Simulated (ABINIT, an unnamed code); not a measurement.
# AlHO2 (Pnnm): G0W0 with ABINIT, start to end

Wanted: ground state, empty states, screening and self-energy for AlHO2 (Pnnm).

Method: LDA and many-body steps on it, plane waves, in ABINIT 10.8.3.

### Step 1. The starting structure

It takes space group Pnnm (No. 58, orthorhombic). The conventional cell has a = 4.186 Å, b = 4.734 Å, c = 2.863 Å, α = 90.00°, β = 90.00°, γ = 90.00°. Al has 6 O at 1.93 to 1.96 Å nearest. H has 2 O at 1.21 Å nearest. Nearest to O lie 1 H at 1.21 Å and 3 Al at 1.93 to 1.96 Å. Farther neighbours and most contacts between anions are not listed.

Structure file:

```cif
data_structure
_symmetry_space_group_name_H-M 'P 1'
_symmetry_Int_Tables_number 1
_cell_length_a 4.1862
_cell_length_b 4.7342
_cell_length_c 2.8627
_cell_angle_alpha 90.000
_cell_angle_beta 90.000
_cell_angle_gamma 90.000
_cell_volume 56.74
loop_
_atom_site_label
_atom_site_type_symbol
_atom_site_fract_x
_atom_site_fract_y
_atom_site_fract_z
_atom_site_occupancy
Al1 Al 0.50000 0.50000 0.50000 1
Al2 Al 0.00000 0.00000 0.00000 1
H3 H 0.50000 0.00000 0.50000 1
H4 H 0.00000 0.50000 0.00000 1
O5 O 0.73908 0.14517 0.50000 1
O6 O 0.26092 0.85483 0.50000 1
O7 O 0.76092 0.64517 0.00000 1
O8 O 0.23908 0.35483 0.00000 1
```

The cell and positions are those that the Materials Project relaxed with its own functionals (PBE, PBE+U or r2SCAN), kept fixed.

### Step 2. Ground state

This step: ABINIT 10.8.3; DFT, LDA, plane waves, norm-conserving pseudopotentials.

The ground-state density comes first.

The input, run.abi:

```
acell 3*1.0 Angstrom
rprim 
  4.186247000000 0.000000000000 0.000000000000
  0.000000000000 4.734166000000 0.000000000000
  0.000000000000 0.000000000000 2.862746000000
ntypat 3
znucl 13 1 8
natom 8
typat 1 1 2 2 3 3 3 3
xred 
  0.500000000000 0.500000000000 0.500000000000
  0.000000000000 -0.000000000000 0.000000000000
  0.500000000000 -0.000000000000 0.500000000000
  0.000000000000 0.500000000000 0.000000000000
  0.739083000000 0.145168000000 0.500000000000
  0.260917000000 0.854832000000 0.500000000000
  0.760917000000 0.645168000000 0.000000000000
  0.239083000000 0.354832000000 0.000000000000
pp_dirpath "pseudos"
pseudos "Al.upf, H.upf, O.upf"
ecut 36
ngkpt 6 4 8
nshiftk 1
shiftk 0 0 0
kptopt 1
chksymbreak 0
nband 24
occopt 1
tolvrs 1e-10
nstep 60
prtwf 0
optforces 0
optstress 0
indata_prefix "in"
outdata_prefix "out"
tmpdata_prefix "tmp"
```

Started as:

```
OMP_NUM_THREADS=1 mpirun -n 4 abinit run.abi > log
```

Numbers of over 12 decimals in the logs are rounded to 6 here.

The program printed:

```text
.Version 10.8.3 of ABINIT. v10.8.2 released Aug 2026.

 Symmetries : space group Pn n m (# 58); Bravais oP (primitive ortho.)
================================================================================
 Values of the parameters that define the memory need of the present run
     intxc =       0    ionmov =       0      iscf =       7    lmnmax =       6
     lnmax =       6     mgfft =      50  mpssoang =       3    mqgrid =    3001
     natom =       8  nloc_mem =       1    nspden =       1   nspinor =       1
    nsppol =       1      nsym =       8    n1xccc =    2501    ntypat =       3
    occopt =       1   xclevel =       1
-    mband =          24        mffmem =           1         mkmem =          15
       mpw =        3974          nfft =       67500          nkpt =          60
================================================================================
  Rough estimation (10% accuracy) of disk space for files :
================================================================================

--------------------------------------------------------------------------------
------------- Echo of variables that govern the present computation ------------
--------------------------------------------------------------------------------
 -outvars: echo values of preprocessed input variables --------
            acell      1.8897261259E+00  1.8897261259E+00  1.8897261259E+00 Bohr

      chksymbreak           0
             ecut      3.60000000E+01 Hartree
-          fftalg         312

              ixc       -1012
              kpt      0.00000000E+00  0.00000000E+00  0.00000000E+00
                       1.66666667E-01  0.00000000E+00  0.00000000E+00
                       3.33333333E-01  0.00000000E+00  0.00000000E+00
                       5.00000000E-01  0.00000000E+00  0.00000000E+00
                       0.00000000E+00  2.50000000E-01  0.00000000E+00
                       1.66666667E-01  2.50000000E-01  0.00000000E+00
                       3.33333333E-01  2.50000000E-01  0.00000000E+00
                       5.00000000E-01  2.50000000E-01  0.00000000E+00
                       0.00000000E+00  5.00000000E-01  0.00000000E+00
   [... 39 further rows ...]
                       0.00000000E+00  0.00000000E+00  5.00000000E-01
                       1.66666667E-01  0.00000000E+00  5.00000000E-01
                       outvar_i_n : Printing only first  50 k-points.
         kptrlatt        6    0    0      0    4    0      0    0    8
          kptrlen      3.57851087E+01
P           mkmem          15
            natom           8
            nband          24
            ngfft          45      50      30
             nkpt          60
            nstep          60
             nsym           8
           ntypat           3
              occ      2.000000  2.000000  2.000000  2.000000  2.000000  2.000000
                       2.000000  2.000000  2.000000  2.000000  2.000000  2.000000
                       2.000000  2.000000  2.000000  2.000000  0.000000  0.000000
                       0.000000  0.000000  0.000000  0.000000  0.000000  0.000000
        optforces           0
        optstress           0
            prtwf           0
            rprim      4.1862470000E+00  0.0000000000E+00  0.0000000000E+00
[...]
spgroup          58

           tolvrs      1.00000000E-10

             xred      5.0000000000E-01  5.0000000000E-01  5.0000000000E-01
[...]
znucl       13.00000    1.00000    8.00000

================================================================================

 chkinp: Checking input parameters for consistency.

================================================================================
== DATASET  1 ==================================================================
-   mpi_nproc: 4, omp_nthreads: 1 (-1 if OMP is not activated)

--- !DatasetInfo
iteration_state: {dtset: 1, }
dimensions: {natom: 8, nkpt: 60, mband: 24, nsppol: 1, nspinor: 1, nspden: 1, mpw: 3974, }
cutoff_energies: {ecut:  36.0, pawecutdg:  -1.0, }
electrons: {nelect:   3.20000000E+01, charge:   0.00000000E+00, occopt:   1.00000000E+00, tsmear:   1.00000000E-02, }

 Real(R)+Recip(G) space primitive vectors, cartesian coordinates (Bohr,Bohr^-1):
 R(1)=  7.9108603  0.0000000  0.0000000  G(1)=  0.1264085  0.0000000  0.0000000
 R(2)=  0.0000000  8.9462772  0.0000000  G(2)=  0.0000000  0.1117783  0.0000000
 R(3)=  0.0000000  0.0000000  5.4098059  G(3)=  0.0000000  0.0000000  0.1848495
 Unit cell volume ucvol=  3.8286684E+02 bohr^3
 Angles (23,13,12)=  9.00000000E+01  9.00000000E+01  9.00000000E+01 degrees

 getcut: wavevector=  0.0000  0.0000  0.0000  ngfft=  45  50  30
         ecut(hartree)=     36.000   => boxcut(ratio)=   2.05316

--- Pseudopotential description ------------------------------------------------
- Al Generated using ONCVPSP code by D. R. Hamann
- 13.00000   3.00000  180309                  znucl, zion, pspdat
12 -1012 2 -1 1854                            pspcod,pspxc,lmax,lloc,mmax
     nproj     2     2     2
  pspatm : epsatm=    0.57439143
         --- l  ekb(1:nproj) -->
[...]
pspatm: atomic psp has been read  and splines computed

- H Generated using ONCVPSP code by D. R. Hamann
-  1.00000   1.00000  180309                  znucl, zion, pspdat
12 -1012 1 -1 1180                            pspcod,pspxc,lmax,lloc,mmax
     nproj     2     1     0
  pspatm : epsatm=    0.35439867
         --- l  ekb(1:nproj) -->
[...]
1   -0.275071
 pspatm: atomic psp has been read  and splines computed

- O Generated using ONCVPSP code by D. R. Hamann
-  8.00000   6.00000  201201                  znucl, zion, pspdat
12 -1012 2 -1 926                             pspcod,pspxc,lmax,lloc,mmax
     nproj     2     2     1
  pspatm : epsatm=    6.27558587
         --- l  ekb(1:nproj) -->
[...]
2   -1.033686
 pspatm: atomic psp has been read  and splines computed

   8.62717557E+02                                ecore*ucvol(ha*bohr**3)
--------------------------------------------------------------------------------

_setup2: Arith. and geom. avg. npw (full set) are    3949.589    3949.577

================================================================================

--- !BeginCycle
iteration_state: {dtset: 1, }
solver: {iscf: 7, nstep: 60, nline: 4, wfoptalg: 0, }
tolerances: {tolvrs: 1.00E-10, }

     iter   Etot(hartree)      deltaE(h)  residm     vres2
 ETOT  1  -71.968177618588    -7.197E+01 8.469E-02 5.933E+02
 ETOT  2  -72.048009866776    -7.983E-02 2.767E-02 4.975E+02
 ETOT  3  -72.301176683761    -2.532E-01 3.048E-02 2.485E+00
 ETOT  4  -72.302841224830    -1.665E-03 1.441E-02 1.144E-02
 ETOT  5  -72.302847504510    -6.280E-06 8.912E-03 1.114E-04
 ETOT  6  -72.302847546538    -4.203E-08 4.235E-03 6.505E-06
 ETOT  7  -72.302847548460    -1.922E-09 2.196E-03 1.601E-07
 ETOT  8  -72.302847548490    -3.020E-11 1.389E-03 3.456E-09
 ETOT  9  -72.302847548492    -1.791E-12 1.201E-03 6.614E-11

 At SCF step    9       vres2   =  6.61E-11 < tolvrs=  1.00E-10 =>converged.

--- !ResultsGS
iteration_state: {dtset: 1, }
comment   : Summary of ground state results
lattice_vectors:
- [  7.9108603,   0.0000000,   0.0000000, ]
- [  0.0000000,   8.9462772,   0.0000000, ]
- [  0.0000000,   0.0000000,   5.4098059, ]
lattice_lengths: [   7.91086,    8.94628,    5.40981, ]
lattice_angles: [ 90.000,  90.000,  90.000, ] # degrees, (23, 13, 12)
lattice_volume:   3.8286684E+02
convergence: {deltae: -1.791E-12, res2:  6.614E-11, residm:  1.201E-03, diffor:  0.000E+00, }
etotal    :  -7.23028475E+01
entropy   :   0.00000000E+00
fermie    :   1.63308514E-01
cartesian_stress_tensor: null
pressure_GPa: null
xred      :
- [  5.0000E-01,   5.0000E-01,   5.0000E-01, Al]
- [  0.0000E+00,   0.0000E+00,   0.0000E+00, Al]
- [  5.0000E-01,   0.0000E+00,   5.0000E-01,  H]
- [  0.0000E+00,   5.0000E-01,   0.0000E+00,  H]
- [  7.3908E-01,   1.4517E-01,   5.0000E-01,  O]
- [  2.6092E-01,   8.5483E-01,   5.0000E-01,  O]
- [  7.6092E-01,   6.4517E-01,   0.0000E+00,  O]
- [  2.3908E-01,   3.5483E-01,   0.0000E+00,  O]
cartesian_forces: null
force_length_stats: {min: null, max: null, mean: null, }

 Integrated electronic density in atomic spheres:
 ------------------------------------------------
 Atom  Sphere_radius  Integrated_density
[...]
================================================================================

 ----iterations are completed or convergence reached----

 Mean square residual over all n,k,spin=   65.016E-07; max=  12.009E-04
 reduced coordinates (array xred) for    8 atoms
[...]
0.000000000000      0.500000000000      0.000000000000
       0.739083000000      0.145168000000      0.500000000000
       0.260917000000      0.854832000000      0.500000000000
       0.760917000000      0.645168000000      0.000000000000
       0.239083000000      0.354832000000      0.000000000000
 rms dE/dt=  0.0000E+00; max dE/dt=  0.0000E+00; dE/dt below (all hartree)
    1       0.000000000000      0.000000000000      0.000000000000
    2       0.000000000000      0.000000000000      0.000000000000
    3       0.000000000000      0.000000000000      0.000000000000
    4       0.000000000000      0.000000000000      0.000000000000
    5       0.000000000000      0.000000000000      0.000000000000
    6       0.000000000000      0.000000000000      0.000000000000
    7       0.000000000000      0.000000000000      0.000000000000
    8       0.000000000000      0.000000000000      0.000000000000

 cartesian coordinates (angstrom) at end:
    1      2.093123     2.367083     1.431373
    2      0.000000     0.000000     0.000000
    3      2.093123     0.000000     1.431373
    4      0.000000     2.367083     0.000000
    5      3.093984     0.687249     1.431373
    6      1.092263     4.046917     1.431373
    7      3.185387     3.054332     0.000000
    8      1.000860     1.679834     0.000000
 length scales=  1.889726125908  1.889726125908  1.889726125908 bohr
              =  1.000000000000  1.000000000000  1.000000000000 angstroms
 prteigrs : about to open file out_EIG
 Fermi (or HOMO) energy (hartree) =   0.16331   Average Vxc (hartree)=  -0.43206
 Eigenvalues (hartree) for nkpt=  60  k points:
 kpt#   1, nband= 24, wtk=  0.00521, kpt=  0.0000  0.0000  0.0000 (reduced coord)
  -0.54961   -0.46338   -0.43875   -0.43371   -0.11796   -0.04999   -0.01565   -0.00662
   0.04952    0.06651    0.10013    0.12553    0.12886    0.14091    0.16160    0.16331
   0.38013    0.48439    0.49368    0.54991    0.60157    0.64942    0.68342    0.70112
 prteigrs : prtvol=0 or 1, do not print more k-points.

--- !EnergyTerms
iteration_state     : {dtset: 1, }
comment             : Components of total free energy in Hartree
kinetic             :  4.80413948943727E+01
hartree             :  1.74592268591354E+01
xc                  : -1.97552630503256E+01
Ewald energy        : -5.69298611541875E+01
psp_core            :  2.25330970217483E+00
local_psp           : -5.29116841752366E+01
non_local_psp       : -1.04599706244251E+01
total_energy        : -7.23028475484919E+01
total_energy_eV     : -1.96746071132629E+03
band_energy         : -2.57016528886809E+00

== END DATASET(S) ==============================================================
================================================================================

 -outvars: echo values of variables after computation  --------
           etotal     -7.2302847548E+01
            nband          24
             nkpt          60
          spgroup          58
 [... the other variables as echoed above ...]

 Calculation completed.
```

Run time: 44 s. Hardware: 4 MPI ranks of Arm Neoverse V2, shared host; peak memory 0.37 GiB; 2.9 min of CPU time.

This step gave:

| Property | Result |
| --- | --- |
| total energy | -1967.4607 eV |
| gap | 5.900 eV |
| k of the valence top | 0, 0, 0 |
| k of the conduction bottom | 0, 0, 0 |
| least direct gap | 5.900 eV |

The gap is direct, at Γ.

(Part 1 of 3 ends here.)

[Paths, hosts, dates, memory and timing lines, banners, echoed tables and standing remarks are left out of the program output.]

[Logs are printed without paths, hosts, clocks, repeated set-up lines and the standing remarks that a program may print on its own settings, such as how far it seeks lower states.]

[Runs of the session that timed out or met a known fault of the program may be left out.]

[Hosts, paths, dates, database ids (printed as entryN), source tags and the programs' standing remarks are cut or masked in the printed files.]

[G0W0 gaps are taken among the corrected bands and points alone; a level outside them can change the order at an edge.]

[Where the unnamed code stands beside ABINIT at settings called matched, ABINIT's density can come from a denser mesh and the files from another edition; pairs whose starting gaps differed by over 0.03 eV were left out, so agreement reads better than it is.]
